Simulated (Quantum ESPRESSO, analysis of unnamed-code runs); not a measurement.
**A hop of Na in Na2MoO4 (Fd-3m), charge −1 (Quantum ESPRESSO)**

The cell holds 55 atoms: 15 Na, 8 Mo and 32 O. Cell: a = 9.103 Å, b = 9.103 Å, c = 9.103 Å, α = 90.0°, β = 90.0°, γ = 90.0°. It derives from Na2MoO4 (space group Fd-3m). Nearest the centre at fractional (0.250, 0.625, 0.750): Na2 at 1.48 Å, O33 at 1.88 Å, O29 at 1.88 Å, Na6 at 2.70 Å, Na10 at 2.70 Å, O24 at 2.83 Å, O44 at 2.89 Å, O49 at 2.97 Å. The cell carries charge −1.

```yaml
method: Quantum ESPRESSO plane-wave DFT, PBEsol, GBRV 1.5 PBEsol potentials; relaxation of all atoms of a defect supercell at fixed charge in a uniform background (and 1 further level or step)
program: Quantum ESPRESSO 7.5
settings_of_one_run: cutoff 544.228 eV, 224 bands, valence Mo: 14.0, O: 6.0, Na: 9.0 e, potential kinds Mo: us, O: us, Na: us, k points zone centre
cost: 3 runs, 1.5 h in all on 4 MPI ranks of Arm Neoverse V2, shared host (the runs of this entry)
notes: The cell carries charge −1 in a uniform background. The program’s warnings: negative rho. Limits: sampling at the zone centre alone can move energies of charged and open-shell states by tenths of an eV or more in cells of this size.
barrier_forward: 0.51 eV
barrier_backward: 0.50 eV
end_less_start: 0.00 eV
hop_length: 2.96 Å
band_iterations_as_the_log_counts_them: 25
```

The top of the band lies 0.51 eV above the start and 0.50 eV above the end, which are alike in energy and neighbours. With an assumed prefactor of 1e13 per second it gives one hop a second along this one path at about 200 K; whether such hops link up through the crystal wasn't checked.

[Logs are printed without paths, hosts, clocks, repeated set-up lines and the standing remarks that a program may print on its own settings, such as how far it seeks lower states.]

[Hosts, paths, dates, database ids (printed as entryN), source tags and the programs' standing remarks are cut or masked in the printed files.]
